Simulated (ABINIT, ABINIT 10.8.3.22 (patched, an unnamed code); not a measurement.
# Quasiparticle gap of Ca2Si (Fm-3m) in ABINIT

Aim: the G0W0 gap of Ca2Si (Fm-3m) on LDA, step by step.

Method: LDA and many-body steps on it, plane waves, in ABINIT 10.8.3.22 (patched build).

## Step 1: The structure

The structure is cubic, space group Fm-3m (No. 225). The conventional cell has a = 7.170 Å, b = 7.170 Å, c = 7.170 Å, α = 90.00°, β = 90.00°, γ = 90.00°. Ca has 4 Si at 3.10 Å nearest. Nearest to Si lie 8 Ca at 3.10 Å. Farther neighbours are not listed.

The cell and positions are those that the Materials Project relaxed with its own functionals (PBE, PBE+U or r2SCAN), kept fixed.

## Step 2: Ground state

This step: ABINIT 10.8.3.22 (patched build); DFT, LDA, plane waves, norm-conserving pseudopotentials.

The ground-state density comes first.

run.abi reads:

```
acell 3*1.0 Angstrom
rprim 
  -0.000000000000 3.585232820000 3.585232820000
  3.585232820000 -0.000000000000 3.585232820000
  3.585232820000 3.585232820000 -0.000000000000
ntypat 2
znucl 20 14
natom 3
typat 1 1 2
xred 
  0.750000000000 0.750000000000 0.750000000000
  0.250000000000 0.250000000000 0.250000000000
  0.000000000000 0.000000000000 0.000000000000
pp_dirpath "pseudos"
pseudos "Ca.upf, Si.upf"
ecut 30
ngkpt 6 6 6
nshiftk 1
shiftk 0 0 0
kptopt 1
chksymbreak 0
nband 17
occopt 1
tolvrs 1e-10
nstep 60
prtwf 0
optforces 0
optstress 0
indata_prefix "in"
outdata_prefix "out"
tmpdata_prefix "tmp"
```

The run is started by

```sh
> abinit run.abi > log
```

Numbers of over 12 decimals in the logs are rounded to 6 here.

The program printed:

```text
.Version 10.8.3.22 of ABINIT. v10.8.2 released Aug 2026.

 Symmetries : space group Fm -3 m (#225); Bravais cF (face-center cubic)
================================================================================
 Values of the parameters that define the memory need of the present run
     intxc =       0    ionmov =       0      iscf =       7    lmnmax =       6
     lnmax =       6     mgfft =      48  mpssoang =       3    mqgrid =    3001
     natom =       3  nloc_mem =       1    nspden =       1   nspinor =       1
    nsppol =       1      nsym =      48    n1xccc =    2501    ntypat =       2
    occopt =       1   xclevel =       1
-    mband =          17        mffmem =           1         mkmem =          16
       mpw =        4897          nfft =      110592          nkpt =          16
================================================================================
  Rough estimation (10% accuracy) of disk space for files :
================================================================================

--------------------------------------------------------------------------------
------------- Echo of variables that govern the present computation ------------
--------------------------------------------------------------------------------
 -outvars: echo values of preprocessed input variables --------
            acell      1.8897261259E+00  1.8897261259E+00  1.8897261259E+00 Bohr

      chksymbreak           0
             ecut      3.00000000E+01 Hartree
-          fftalg         112

              ixc       -1012
              kpt      0.00000000E+00  0.00000000E+00  0.00000000E+00
                       1.66666667E-01  0.00000000E+00  0.00000000E+00
                       3.33333333E-01  0.00000000E+00  0.00000000E+00
                       5.00000000E-01  0.00000000E+00  0.00000000E+00
                       1.66666667E-01  1.66666667E-01  0.00000000E+00
                       3.33333333E-01  1.66666667E-01  0.00000000E+00
                       5.00000000E-01  1.66666667E-01  0.00000000E+00
                      -3.33333333E-01  1.66666667E-01  0.00000000E+00
                      -1.66666667E-01  1.66666667E-01  0.00000000E+00
   [... 5 further rows ...]
                      -3.33333333E-01  3.33333333E-01  1.66666667E-01
                      -3.33333333E-01  5.00000000E-01  1.66666667E-01
         kptrlatt        6    0    0      0    6    0      0    0    6
          kptrlen      5.74886988E+01
P           mkmem          16
            natom           3
            nband          17
            ngfft          48      48      48
             nkpt          16
            nstep          60
             nsym          48
           ntypat           2
              occ      2.000000  2.000000  2.000000  2.000000  2.000000  2.000000
                       2.000000  2.000000  2.000000  2.000000  2.000000  2.000000
                       0.000000  0.000000  0.000000  0.000000  0.000000
        optforces           0
        optstress           0
            prtwf           0
            rprim     -0.0000000000E+00  3.5852328200E+00  3.5852328200E+00
[...]
spgroup         225

           tolvrs      1.00000000E-10

             xred      7.5000000000E-01  7.5000000000E-01  7.5000000000E-01
[...]
znucl       20.00000   14.00000

================================================================================

 chkinp: Checking input parameters for consistency.

================================================================================
== DATASET  1 ==================================================================
-   mpi_nproc: 1, omp_nthreads: -1 (-1 if OMP is not activated)

--- !DatasetInfo
iteration_state: {dtset: 1, }
dimensions: {natom: 3, nkpt: 16, mband: 17, nsppol: 1, nspinor: 1, nspden: 1, mpw: 4897, }
cutoff_energies: {ecut:  30.0, pawecutdg:  -1.0, }
electrons: {nelect:   2.40000000E+01, charge:   0.00000000E+00, occopt:   1.00000000E+00, tsmear:   1.00000000E-02, }

 Real(R)+Recip(G) space primitive vectors, cartesian coordinates (Bohr,Bohr^-1):
 R(1)=  0.0000000  6.7751081  6.7751081  G(1)= -0.0737996  0.0737996  0.0737996
 R(2)=  6.7751081  0.0000000  6.7751081  G(2)=  0.0737996 -0.0737996  0.0737996
 R(3)=  6.7751081  6.7751081  0.0000000  G(3)=  0.0737996  0.0737996 -0.0737996
 Unit cell volume ucvol=  6.2198325E+02 bohr^3
 Angles (23,13,12)=  6.00000000E+01  6.00000000E+01  6.00000000E+01 degrees

 getcut: wavevector=  0.0000  0.0000  0.0000  ngfft=  48  48  48
         ecut(hartree)=     30.000   => boxcut(ratio)=   2.03182

--- Pseudopotential description ------------------------------------------------
- Ca Generated using ONCVPSP code by D. R. Hamann
- 20.00000  10.00000  180309                  znucl, zion, pspdat
12 -1012 2 -1 1724                            pspcod,pspxc,lmax,lloc,mmax
     nproj     2     2     2
  pspatm : epsatm=   12.51424511
         --- l  ekb(1:nproj) -->
[...]
pspatm: atomic psp has been read  and splines computed

- Si Generated using ONCVPSP code by D. R. Hamann
- 14.00000   4.00000  180309                  znucl, zion, pspdat
12 -1012 2 -1 1510                            pspcod,pspxc,lmax,lloc,mmax
     nproj     2     2     2
  pspatm : epsatm=    6.67003958
         --- l  ekb(1:nproj) -->
[...]
pspatm: atomic psp has been read  and splines computed

   7.60764715E+02                                ecore*ucvol(ha*bohr**3)
--------------------------------------------------------------------------------

_setup2: Arith. and geom. avg. npw (full set) are    4883.005    4882.995

================================================================================

--- !BeginCycle
iteration_state: {dtset: 1, }
solver: {iscf: 7, nstep: 60, nline: 4, wfoptalg: 0, }
tolerances: {tolvrs: 1.00E-10, }

     iter   Etot(hartree)      deltaE(h)  residm     vres2
 ETOT  1  -81.560203543885    -8.156E+01 6.924E-02 3.822E+02
 ETOT  2  -81.655795786938    -9.559E-02 7.989E-03 5.503E+01
 ETOT  3  -81.661984182303    -6.188E-03 4.688E-03 2.548E+00
 ETOT  4  -81.662227570581    -2.434E-04 3.429E-03 4.089E-01
 ETOT  5  -81.662276610822    -4.904E-05 2.250E-03 8.754E-03
 ETOT  6  -81.662277758900    -1.148E-06 1.707E-03 1.424E-03
 ETOT  7  -81.662277996328    -2.374E-07 9.262E-04 7.380E-05
 ETOT  8  -81.662278012123    -1.579E-08 6.504E-04 4.259E-07
 ETOT  9  -81.662278012800    -6.774E-10 3.454E-04 9.256E-07
 ETOT 10  -81.662278013030    -2.300E-10 2.419E-04 7.607E-08
 ETOT 11  -81.662278013054    -2.392E-11 1.302E-04 1.315E-10
 ETOT 12  -81.662278013054     1.279E-13 9.362E-05 5.384E-10
 ETOT 13  -81.662278013056    -2.075E-12 7.937E-05 6.830E-11

 At SCF step   13       vres2   =  6.83E-11 < tolvrs=  1.00E-10 =>converged.

--- !ResultsGS
iteration_state: {dtset: 1, }
comment   : Summary of ground state results
lattice_vectors:
- [ -0.0000000,   6.7751081,   6.7751081, ]
- [  6.7751081,  -0.0000000,   6.7751081, ]
- [  6.7751081,   6.7751081,  -0.0000000, ]
lattice_lengths: [   9.58145,    9.58145,    9.58145, ]
lattice_angles: [ 60.000,  60.000,  60.000, ] # degrees, (23, 13, 12)
lattice_volume:   6.2198325E+02
convergence: {deltae: -2.075E-12, res2:  6.830E-11, residm:  7.937E-05, diffor:  0.000E+00, }
etotal    :  -8.16622780E+01
entropy   :   0.00000000E+00
fermie    :   1.30251927E-01
cartesian_stress_tensor: null
pressure_GPa: null
xred      :
- [  7.5000E-01,   7.5000E-01,   7.5000E-01, Ca]
- [  2.5000E-01,   2.5000E-01,   2.5000E-01, Ca]
- [  0.0000E+00,   0.0000E+00,   0.0000E+00, Si]
cartesian_forces: null
force_length_stats: {min: null, max: null, mean: null, }

 Integrated electronic density in atomic spheres:
 ------------------------------------------------
 Atom  Sphere_radius  Integrated_density
[...]
2        2.00000          7.58369198
    3        2.00000          1.69635821
================================================================================

 ----iterations are completed or convergence reached----

 Mean square residual over all n,k,spin=   21.714E-07; max=  79.366E-06
 reduced coordinates (array xred) for    3 atoms
       0.750000000000      0.750000000000      0.750000000000
       0.250000000000      0.250000000000      0.250000000000
       0.000000000000      0.000000000000      0.000000000000
 rms dE/dt=  0.0000E+00; max dE/dt=  0.0000E+00; dE/dt below (all hartree)
    1       0.000000000000      0.000000000000      0.000000000000
    2       0.000000000000      0.000000000000      0.000000000000
    3       0.000000000000      0.000000000000      0.000000000000

 cartesian coordinates (angstrom) at end:
    1      5.377849     5.377849     5.377849
    2      1.792616     1.792616     1.792616
    3      0.000000     0.000000     0.000000
 length scales=  1.889726125908  1.889726125908  1.889726125908 bohr
              =  1.000000000000  1.000000000000  1.000000000000 angstroms
 prteigrs : about to open file out_EIG
 Fermi (or HOMO) energy (hartree) =   0.13025   Average Vxc (hartree)=  -0.31767
 Eigenvalues (hartree) for nkpt=  16  k points:
 kpt#   1, nband= 17, wtk=  0.00463, kpt=  0.0000  0.0000  0.0000 (reduced coord)
  -1.34981   -1.34813   -0.66273   -0.66273   -0.66273   -0.65752   -0.65752   -0.65752
  -0.11000    0.11578    0.11578    0.11578    0.19062    0.19503    0.19503    0.30524
   0.30524
 prteigrs : prtvol=0 or 1, do not print more k-points.

--- !EnergyTerms
iteration_state     : {dtset: 1, }
comment             : Components of total free energy in Hartree
kinetic             :  2.79765438567178E+01
hartree             :  2.00596344443679E+01
xc                  : -1.60320361032028E+01
Ewald energy        : -4.93197494064318E+01
psp_core            :  1.22312733956144E+00
local_psp           : -7.25087808767434E+01
non_local_psp       :  6.93898273267469E+00
total_energy        : -8.16622780130561E+01
total_energy_eV     : -2.22214378873995E+03
band_energy         : -1.28724108294750E+01

== END DATASET(S) ==============================================================
================================================================================

 -outvars: echo values of variables after computation  --------
           etotal     -8.1662278013E+01
            nband          17
             nkpt          16
          spgroup         225
 [... the other variables as echoed above ...]

 Calculation completed.
```

Wall time 52 s (1 MPI rank of Arm Neoverse V1, shared host); peak memory 0.1 GiB.

Numbers from this step:

```yaml
total_energy: -2222.1438 eV
gap: 0.5089 eV
k_of_the_valence_top: 0.5, 0.5, 0
k_of_the_conduction_bottom: 0.5, 0.5, 0
least_direct_gap: 0.5089 eV
```

The gap is direct, at (0.500, 0.500, 0.000).

## Step 3: Empty states on the mesh, 2×2×2 mesh, 177 bands

The sums over transitions need many empty states on a uniform mesh; this step solves for them.

Changes to run.abi since step 2:

```diff
@@ -16,3 +16,3 @@
 ecut 30
-ngkpt 6 6 6
+ngkpt 2 2 2
 nshiftk 1
@@ -21,9 +21,10 @@
 chksymbreak 0
-nband 17
-occopt 1
-tolvrs 1e-10
+iscf -2
+irdden 1
+istwfk *1
+nband 177
+nbdbuf 16
+tolwfr 1e-09
 nstep 60
-prtwf 0
-optforces 0
-optstress 0
+prtvol 0
 indata_prefix "in"
```

The run is started by

```sh
> abinit run.abi > log
```

The program printed:

```text
.Version 10.8.3.22 of ABINIT. v10.8.2 released Aug 2026.

 Symmetries : space group Fm -3 m (#225); Bravais cF (face-center cubic)
[... echo of the input left out ...]
== DATASET  1 ==================================================================
-   mpi_nproc: 1, omp_nthreads: -1 (-1 if OMP is not activated)

--- !DatasetInfo
iteration_state: {dtset: 1, }
dimensions: {natom: 3, nkpt: 3, mband: 177, nsppol: 1, nspinor: 1, nspden: 1, mpw: 4910, }
cutoff_energies: {ecut:  30.0, pawecutdg:  -1.0, }
electrons: {nelect:   2.40000000E+01, charge:   0.00000000E+00, occopt:   1.00000000E+00, tsmear:   1.00000000E-02, }

 Real(R)+Recip(G) space primitive vectors, cartesian coordinates (Bohr,Bohr^-1):
 R(1)=  0.0000000  6.7751081  6.7751081  G(1)= -0.0737996  0.0737996  0.0737996
 R(2)=  6.7751081  0.0000000  6.7751081  G(2)=  0.0737996 -0.0737996  0.0737996
 R(3)=  6.7751081  6.7751081  0.0000000  G(3)=  0.0737996  0.0737996 -0.0737996
 Unit cell volume ucvol=  6.2198325E+02 bohr^3
 Angles (23,13,12)=  6.00000000E+01  6.00000000E+01  6.00000000E+01 degrees

 getcut: wavevector=  0.0000  0.0000  0.0000  ngfft=  48  48  48
         ecut(hartree)=     30.000   => boxcut(ratio)=   2.03182

--- Pseudopotential description ------------------------------------------------
- Ca Generated using ONCVPSP code by D. R. Hamann
- 20.00000  10.00000  180309                  znucl, zion, pspdat
12 -1012 2 -1 1724                            pspcod,pspxc,lmax,lloc,mmax
     nproj     2     2     2
  pspatm : epsatm=   12.51424511
         --- l  ekb(1:nproj) -->
             0   10.026170    0.975458
             1    2.942990    0.445396
             2   -3.490458   -1.115963
 pspatm: atomic psp has been read  and splines computed

- Si Generated using ONCVPSP code by D. R. Hamann
- 14.00000   4.00000  180309                  znucl, zion, pspdat
12 -1012 2 -1 1510                            pspcod,pspxc,lmax,lloc,mmax
     nproj     2     2     2
  pspatm : epsatm=    6.67003958
         --- l  ekb(1:nproj) -->
[...]
pspatm: atomic psp has been read  and splines computed

--------------------------------------------------------------------------------

================================================================================
 prteigrs : about to open file out_EIG
 Non-SCF case, kpt    1 (  0.00000  0.00000  0.00000), residuals and eigenvalues=
  9.90E-10  5.31E-10  6.67E-11  2.77E-10  8.36E-10  2.55E-10  5.51E-10  9.56E-10
  1.05E-10  1.39E-10  2.24E-10  2.90E-10  1.78E-10  1.53E-10  3.65E-10  1.35E-10
  2.24E-10  6.74E-10  1.45E-10  1.44E-10  2.70E-10  7.80E-11  1.19E-10  3.67E-10
[...]
7.71E-05
 -1.3498E+00 -1.3481E+00 -6.6273E-01 -6.6273E-01 -6.6273E-01 -6.5752E-01
 -6.5752E-01 -6.5752E-01 -1.1000E-01  1.1578E-01  1.1578E-01  1.1578E-01
  1.9062E-01  1.9503E-01  1.9503E-01  3.0524E-01  3.0524E-01  3.0524E-01
[...]
2.7151E+00  2.7151E+00  2.7281E+00  2.7281E+00  2.7281E+00  2.7572E+00
  2.7572E+00  2.7572E+00  2.7894E+00  2.7894E+00  2.7894E+00  2.9128E+00
[...]
prteigrs : prtvol=0 or 1, do not print more k-points.

--- !ResultsGS
iteration_state: {dtset: 1, }
comment   : Summary of ground state results
lattice_vectors:
- [ -0.0000000,   6.7751081,   6.7751081, ]
- [  6.7751081,  -0.0000000,   6.7751081, ]
- [  6.7751081,   6.7751081,  -0.0000000, ]
lattice_lengths: [   9.58145,    9.58145,    9.58145, ]
lattice_angles: [ 60.000,  60.000,  60.000, ] # degrees, (23, 13, 12)
lattice_volume:   6.2198325E+02
convergence: {deltae:  0.000E+00, res2:  0.000E+00, residm:  9.949E-10, diffor:  0.000E+00, }
etotal    :  -8.16622780E+01
entropy   :   0.00000000E+00
fermie    :   1.30251927E-01
cartesian_stress_tensor: null
pressure_GPa: null
xred      :
- [  7.5000E-01,   7.5000E-01,   7.5000E-01, Ca]
- [  2.5000E-01,   2.5000E-01,   2.5000E-01, Ca]
- [  0.0000E+00,   0.0000E+00,   0.0000E+00, Si]
cartesian_forces: null
force_length_stats: {min: null, max: null, mean: null, }

 Integrated electronic density in atomic spheres:
 ------------------------------------------------
 Atom  Sphere_radius  Integrated_density
[...]
================================================================================

 ----iterations are completed or convergence reached----

 Mean square residual over all n,k,spin=   40.182E-11; max=  99.491E-11
 reduced coordinates (array xred) for    3 atoms
[...]
0.250000000000      0.250000000000      0.250000000000
       0.000000000000      0.000000000000      0.000000000000

 cartesian coordinates (angstrom) at end:
    1      5.377849     5.377849     5.377849
    2      1.792616     1.792616     1.792616
    3      0.000000     0.000000     0.000000
 length scales=  1.889726125908  1.889726125908  1.889726125908 bohr
              =  1.000000000000  1.000000000000  1.000000000000 angstroms
 prteigrs : about to open file out_EIG
 Eigenvalues (hartree) for nkpt=   3  k points:
 kpt#   1, nband=177, wtk=  0.12500, kpt=  0.0000  0.0000  0.0000 (reduced coord)
[...]
2.69423    2.71509    2.71509    2.71509    2.72810    2.72810    2.72810    2.75721
   2.75721    2.75721    2.78936    2.78936    2.78936    2.91275    2.91374    2.91685
   2.95397
 prteigrs : prtvol=0 or 1, do not print more k-points.

== END DATASET(S) ==============================================================
================================================================================

 -outvars: echo values of variables after computation  --------
            nband         177
             nkpt           3
          spgroup         225
 [... the other variables as echoed above ...]

 Calculation completed.
```

Elapsed: 91 s, on 1 MPI rank; peak memory 0.11 GiB.

Numbers from this step:

```yaml
gap: 0.5089 eV
k_of_the_valence_top: 0.5, 0.5, 0
k_of_the_conduction_bottom: 0.5, 0.5, 0
least_direct_gap: 0.5089 eV
k_points_computed: 3
lowest_point_of_the_top_converged_band_above_the_valence_top: 69.7695 eV
```

On this mesh the gap is 0.509 eV.

[end of part 1 of 2]

[Paths, hosts, dates, memory and timing lines, banners, echoed tables and standing remarks are left out of the program output.]

[Logs are printed without paths, hosts, clocks, repeated set-up lines and the standing remarks that a program may print on its own settings, such as how far it seeks lower states.]

[Runs of the session that timed out or met a known fault of the program may be left out.]

[Hosts, paths, dates, database ids (printed as entryN), source tags and the programs' standing remarks are cut or masked in the printed files.]

[G0W0 gaps are taken among the corrected bands and points alone; a level outside them can change the order at an edge.]

[Where the unnamed code stands beside ABINIT at settings called matched, ABINIT's density can come from a denser mesh and the files from another edition; pairs whose starting gaps differed by over 0.03 eV were left out, so agreement reads better than it is.]
